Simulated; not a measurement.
# Charge state +2 of Hf_Zn in ZnO (P6_3mc), part 2 of 2

Aim: the structure, spin and electronic states of Hf_Zn in ZnO (P6_3mc) with charge +2. The model is a cell of 72 host atoms with 1 Zn taken out and 1 Hf put in.

Plane-wave PAW DFT, r2SCAN; relaxation and single points of a defect supercell at fixed charge in a uniform background.

So far: The structure; Relaxation, r2SCAN.

## 3. Levels and charges at this geometry

Level of this step: plane-wave PAW DFT, r2SCAN; single point of a charged defect supercell on the structure relaxed with r2SCAN; PAW set soft_1.

The relaxed structure is kept and the sampling changed to a 2×2×2 shifted mesh. This run also reports how far each state near the gap is spread.

The sampling is now a 2×2×2 shifted mesh.

qp2.point/input.yaml reads:

```yaml
crystal:
  checkpoint: "../qp2.relax.run"
  host: checkpoint
total_charge: 2
basis:
  ecutwfc: 500
  xc_grid: 2
hamiltonian:
  xc: r2scan
  pseudopotentials: { kind: paw, paw: { folder: soft_1 } }
kpoints:
  mp_grid: { grid: [2, 2, 2], shift: [0.5, 0.5, 0.5] }
scf:
  occupations: { method: fermi_dirac, width: 0.01 }
  max_iter: 60
output:
  forces: true
  eigenvalues: true
  charged_corrections:
    epsilon: [5.3, 5.3, 5.34]
    static_epsilon: [10.07, 10.07, 10.93]
    defect_position: [0.444444, 0.555556, 0.500209]
  eigenstates: { localisation: true }
  populations: true
  band_densities: [{ bands: [v1, v1] }, { bands: [c1, c1] }]
  write_density: true
  write_potential: true
  volumetric_format: npy
checkpoint:
  read: "../qp2.relax.run"
  write: "../qp2.point.run"
  compress: false
  write_wavefunctions: false
  write_every: 100000
```

Started as:

```bash
$ dft run input.yaml --threads 4 --pin off --max-ram 15073MiB --backend cpu --events-out ev --progress --plain --runs-dir out
```

Numbers of over 12 decimals in the logs are rounded to 6 here.

The log of the run:

```text
[...]
crystal.checkpoint: the structure is that of <dir>, a `relax` run, at its step 7: its result, under r2scan at a charge of 2 e; 72 atoms read, 0 with a starting moment; crystal.structure_sha256 for this input is
[...]
Crystal: 72 atoms, lattice volume = 850.248 Å³
Basis set: ecut = 500 eV, 21561 PW (Γ), exchange–correlation on 144×144×160 points (8 copies of the dense FFT grid, shifted against one another)
Bands: 402, of which v1, the nominal top of the filled ones, is band 330 counted from 1 (329 counted from 0)
Symmetry: 1 space group operations
[...]
k-points: 4 of 8 (time reversal used)
[...]
Stability of the state it starts from, as read at its close in the unpolarized treatment: not read negative (Ritz values of 1 − χ₀K, real part plus size of imaginary part, from 0.99 to 1.0, by its mixing steps under no symmetry)
[...]
SCF iter   7: F=-152647.262834 eV  HF=-152647.262834 eV  |F-HF|=2.28e-8  |Δ(HF+E_count)|=   1.95e-9  Δρ=2.79e-6  dr2=5.74e-8  dr2_τ=4.64e-9  ethr=1.52e-11  ⟨swp⟩=8.0  Hψ=11455  notcnv=0
SCF 1 converged in 7 iterations: F = -152647.262834 eV  dr2 = 5.74e-8
[...]
SCF converged after 7 iterations
Free energy (F): -152647.262834 eV
[...]
Internal energy: -152647.262834 eV  (E = F + TS)
E sigma→0 (E₀):  -152647.262834 eV
Fermi energy:    8.242073 eV
[...]
--- Forces (eV/Å), atoms counted from 1 ---
  atom   1  Zn    -0.00929958     0.00505480     0.00966676
  atom   2  Zn     0.00853862    -0.00526082     0.00923851
  [... 8 atoms left out ...]
  atom  11  O      0.02013715    -0.01919469     0.01050940
  [... 1 atom left out ...]
  atom  13  Zn    -0.01009058     0.00277652     0.00802474
  [... 21 atoms left out ...]
  atom  35  O     -0.01742934     0.00643962    -0.00151688
  atom  36  O     -0.00194874     0.00163938     0.00648206
  [... 1 atom left out ...]
  atom  38  Hf    -0.02452237     0.01426281    -0.02444029
  [... 1 atom left out ...]
  atom  40  O      0.00399375    -0.00327410    -0.02535152
  [... 2 atoms left out ...]
  atom  43  O      0.02670329    -0.00947916     0.00977938
  [... 1 atom left out ...]
  atom  45  Zn    -0.00889214     0.00884797     0.00671541
  atom  46  Zn     0.00418665     0.00183175     0.00553487
  [... 23 atoms left out ...]
  atom  70  Zn    -0.00397750    -0.01305076     0.00125838
  [... 2 atoms left out ...]
  max |Σ_I F_I| component: 1.51e-2 eV/Å
[...]
F Makov-Payne    = n/a  (the rows are of the electrons' constant alone; dft place-levels tells what screens the charge)
[...]
--- Band table (eV) ---
[...]
[... further k-points left out ...]
--- Löwdin populations: 72 sites ---
  site symbol       q [e]
     0     Zn     10.5065
     1     Zn     10.5120
  [... 8 atoms left out ...]
    10      O      7.0141
  [... 1 atom left out ...]
    12     Zn     10.5092
  [... 21 atoms left out ...]
    34      O      7.0148
    35      O      7.2881
  [... 1 atom left out ...]
    37     Hf     24.6565
  [... 1 atom left out ...]
    39      O      7.0117
  [... 2 atoms left out ...]
    42      O      7.0140
  [... 1 atom left out ...]
    44     Zn     10.5092
    45     Zn     10.5073
  [... 23 atoms left out ...]
    69     Zn     10.5077
  [... 2 atoms left out ...]
  spilling = 0.008645 (of n_electrons = 660.000000)
--- Band densities, each state counted as filled ---
  window                                       electrons  max residual (eV)  cut levels
  bands: [v1, v1]                               2.000000             3.1e-9           0
  bands: [c1, c1]                               2.000000             1.3e-4           0
```

Wall time 2.7 min (4 threads of Arm Neoverse V2, shared host); peak memory 7.5 GiB; 11 min of CPU time.

Reading the cycles: dr2 is the Hartree energy of the density residual (eV), the measure of convergence; HF is the Harris–Foulkes estimate of the energy, which meets the free energy F at convergence.

Under r2SCAN at a 2×2×2 shifted mesh the largest force component on this structure is 0.03 eV/Å.

States next to the filling edge at the first k-point, on the run's own zero (eigenstates.tsv). The participation number counts the atoms that a state is spread over, of 72; bands count from 0.

```tsv
spin	band	energy (eV)	occupation	participation	largest share on	share
both	324	6.778	2.00	47.6	O4	0.05
both	325	6.848	2.00	47.0	O23	0.04
both	326	6.866	2.00	47.6	O31	0.04
both	327	6.878	2.00	48.5	O31	0.04
both	328	7.002	2.00	52.1	O20	0.03
both	329	7.099	2.00	44.5	O55	0.05
both	330	9.853	0.00	70.9	O3	0.02
both	331	10.713	0.00	57.9	Zn70	0.03
both	332	10.740	0.00	58.8	O19	0.03
both	333	11.009	0.00	70.0	O64	0.02
both	334	11.615	0.00	56.3	O8	0.03
```

Under r2SCAN at the first k-point of a 2×2×2 shifted mesh, the highest filled state is spread over 44 of 72 atoms, and the lowest empty one, 2.75 eV above it, is spread over 71 of 72 atoms.

Löwdin populations of the atoms near the centre, and their excess over far atoms of the same element, which can also hold differences between inequivalent host sites (the log counts sites from 0):

```tsv
atom	distance from the centre (Å)	electrons	excess
Hf38	0.04	24.657	-
O40	1.93	7.012	-0.293
O43	1.97	7.014	-0.291
O11	1.98	7.014	-0.291
O35	1.98	7.015	-0.290
O36	3.10	7.288	-0.017
Zn45	3.31	10.509	-0.002
Zn13	3.32	10.509	-0.002
```

Smooth density of the highest filled band in the ac plane at fractional y = 0.556, through the centre, with atoms of Zn and O and Hf within 0.45 Å of it.

Ten steps, logarithmic in the rise over the least value, from '0' (0.00 Å⁻³) to '9' (0.10 Å⁻³), each cell a mean:
```
137851233114531233136852233
200001233200001233200001344
100000122100000122100001232
000000000000000000000000000
000000000000000000000000000
000010000000000000000010010
024542000012220000124542000
135652100013331000135652000
012121000011110000112121000
000000000000000000000000000
001100000000000000001100000
014520000000000000013530000
013310000000000000002420111
000000000000000000000000111
000000000000000000000000010
000000000000000000000000000
000000000000000000000000011
111121011121121011111121121
246653100146663111246663111
257873100146653100257874100
133232000011011000123232000
000000000000000000000000000
013321000013421000013321000
159972111137862111148973111
```
Columns run along a (9.7 Å), rows up along c (10.4 Å). Atoms in or near the plane, at fractional coordinates: Zn at (0.11, 0.00), O at (0.11, 0.19), Zn at (0.10, 0.50), O at (0.11, 0.69), Zn at (0.44, 0.01), O at (0.44, 0.20), Hf at (0.44, 0.50), O at (0.44, 0.69), Zn at (0.78, 0.00), O at (0.78, 0.19), Zn at (0.79, 0.50), O at (0.78, 0.69).

Smooth density of the lowest empty band in the ac plane at fractional y = 0.556, through the centre, with atoms of Zn and O and Hf within 0.45 Å of it.

Ten steps, logarithmic in the rise over the least value, from '_' (0.04 × 1e-2 Å⁻³) to '@' (3.45 × 1e-2 Å⁻³), each cell a mean:
```
..::--==::::..____..::::::::::..____::::--==::::..____
..--------::______..----==--::______..--------::______
::--======--::....::--====----......::--====--::......
----------====----------------------------------------
==--::::::====++++==--....::--==++++==--::::::--======
--::--==::::==++==--__::--....==++++--::--==::::==++==
::==%%%%##::--====..--%%%%**..--====::++%%%%**::--====
..++@@@@%%--::----..==%%@@##::::==--..**@@@@##--::==--
::::**##++..--====::..++++--..--==--..--**##==..--==--
--::....::--========::..__..::======--::....::--======
==--::--============::____..::==========------========
--::++**--====------..++**==..------==--==**------::--
::::====----::......__==++::........::----==--::..____
..--======--..__....::..::::::....__::--======--..____
::--======--::..::------====----::::::--======--::....
----------------------------====----------------------
--::....::--========::....::--========::....::--======
--..--==::::==++==--::++**==..==++==--..--==::::--====
..==%%@@##::--====..++@@@@##--::====::==%%@@**::::==--
..++%%@@%%::::----..==%%@@##::::----..++@@@@##--::----
..::++**==..::----::..==++--..------..::++**==..::----
--::....::----======--::::--======----::....::--------
==--::::--====--======----======----====::::--====----
----++**------::::----++**====--::::----==**------::::
```
Columns run along a (9.7 Å), rows up along c (10.4 Å). Atoms in or near the plane, at fractional coordinates: Zn at (0.11, 0.00), O at (0.11, 0.19), Zn at (0.10, 0.50), O at (0.11, 0.69), Zn at (0.44, 0.01), O at (0.44, 0.20), Hf at (0.44, 0.50), O at (0.44, 0.69), Zn at (0.78, 0.00), O at (0.78, 0.19), Zn at (0.79, 0.50), O at (0.78, 0.69).

Valence density in the ac plane at fractional y = 0.556, through the centre, with atoms of Zn and O and Hf within 0.45 Å of it. It is the smooth field of the valence electrons, not physical close to the nuclei.

Ten steps, logarithmic in the rise over the least value, from '0' (0 e/Å³) to '9' (38 e/Å³), each cell a mean:
```
137741111126741111136852111
012210111011210111012211111
000000000000000000000000000
000000000000000000000000000
000000000000000000000000000
012221010012210010012221011
135542100125542000135542100
135652000135642000135642000
023431000024431000023431000
011210000012220000011210000
025520000036642000014541000
148851000159973100037973100
137741111158973111125752111
112210111124531111011211111
000000000000100000000000000
000000000000000000000000000
000000000000100000000000000
012221000013321000012221011
135542110135642101135542110
135642000135542000135642000
023431000012321000023431000
011210000001110000011210000
024431000025531000014531000
148961000138962000137962000
```
Columns run along a (9.7 Å), rows up along c (10.4 Å). Atoms in or near the plane, at fractional coordinates: Zn at (0.11, 0.00), O at (0.11, 0.19), Zn at (0.10, 0.50), O at (0.11, 0.69), Zn at (0.44, 0.01), O at (0.44, 0.20), Hf at (0.44, 0.50), O at (0.44, 0.69), Zn at (0.78, 0.00), O at (0.78, 0.19), Zn at (0.79, 0.50), O at (0.78, 0.69).

## 4. Outcome

* charge: +2
* total moment: none, the run has no spin polarisation
* energy gained in the first finished relaxation of this state as set up: 2.15 eV, from the randomly displaced start
* largest displacement from the ideal sites: 0.13 Å
* neighbours of Hf38: O 1.97, O 1.97, O 1.97, O 1.97, O 3.06, Zn 3.29, Zn 3.29, Zn 3.29, Zn 3.31, Zn 3.32, Zn 3.32, Zn 3.32, Zn 3.32, Zn 3.32 Å
* move of Hf38 off its site: 0.04 Å
* highest filled state at the first k-point: spread over 44 of 72 atoms
* lowest empty state at the first k-point: 2.75 eV above it, spread over 71 of 72 atoms

In words: At charge +2 the cell relaxes by 2.15 eV from its start (a figure that depends in part on that start) in its first finished relaxation; after the last one (r2SCAN) atoms stand up to 0.13 Å from the ideal sites; at the first k-point the highest filled state is spread over 44 of 72 atoms and the lowest empty one lies 2.75 eV above it. The energy fell by 2.149 eV from the randomly displaced start; against the sites as typed, O36 ends farthest off, by 0.13 Å, once the mean shift is taken out. Limits: r2SCAN makes the gap too small and tends to spread out bound carriers; spin–orbit coupling, which can matter with heavy atoms, is left out.

[Logs are printed without paths, hosts, clocks, repeated set-up lines and the standing remarks that a program may print on its own settings, such as how far it seeks lower states.]

[Hosts, paths, dates, database ids (printed as entryN), source tags and the programs' standing remarks are cut or masked in the printed files.]

[A defect's name tells the site on which it was built; relaxed atoms can leave that site.]

[For some hosts the program warned that the k-mesh of the response run may be too coarse for force constants and the static dielectric constant; such warnings are not shown here.]
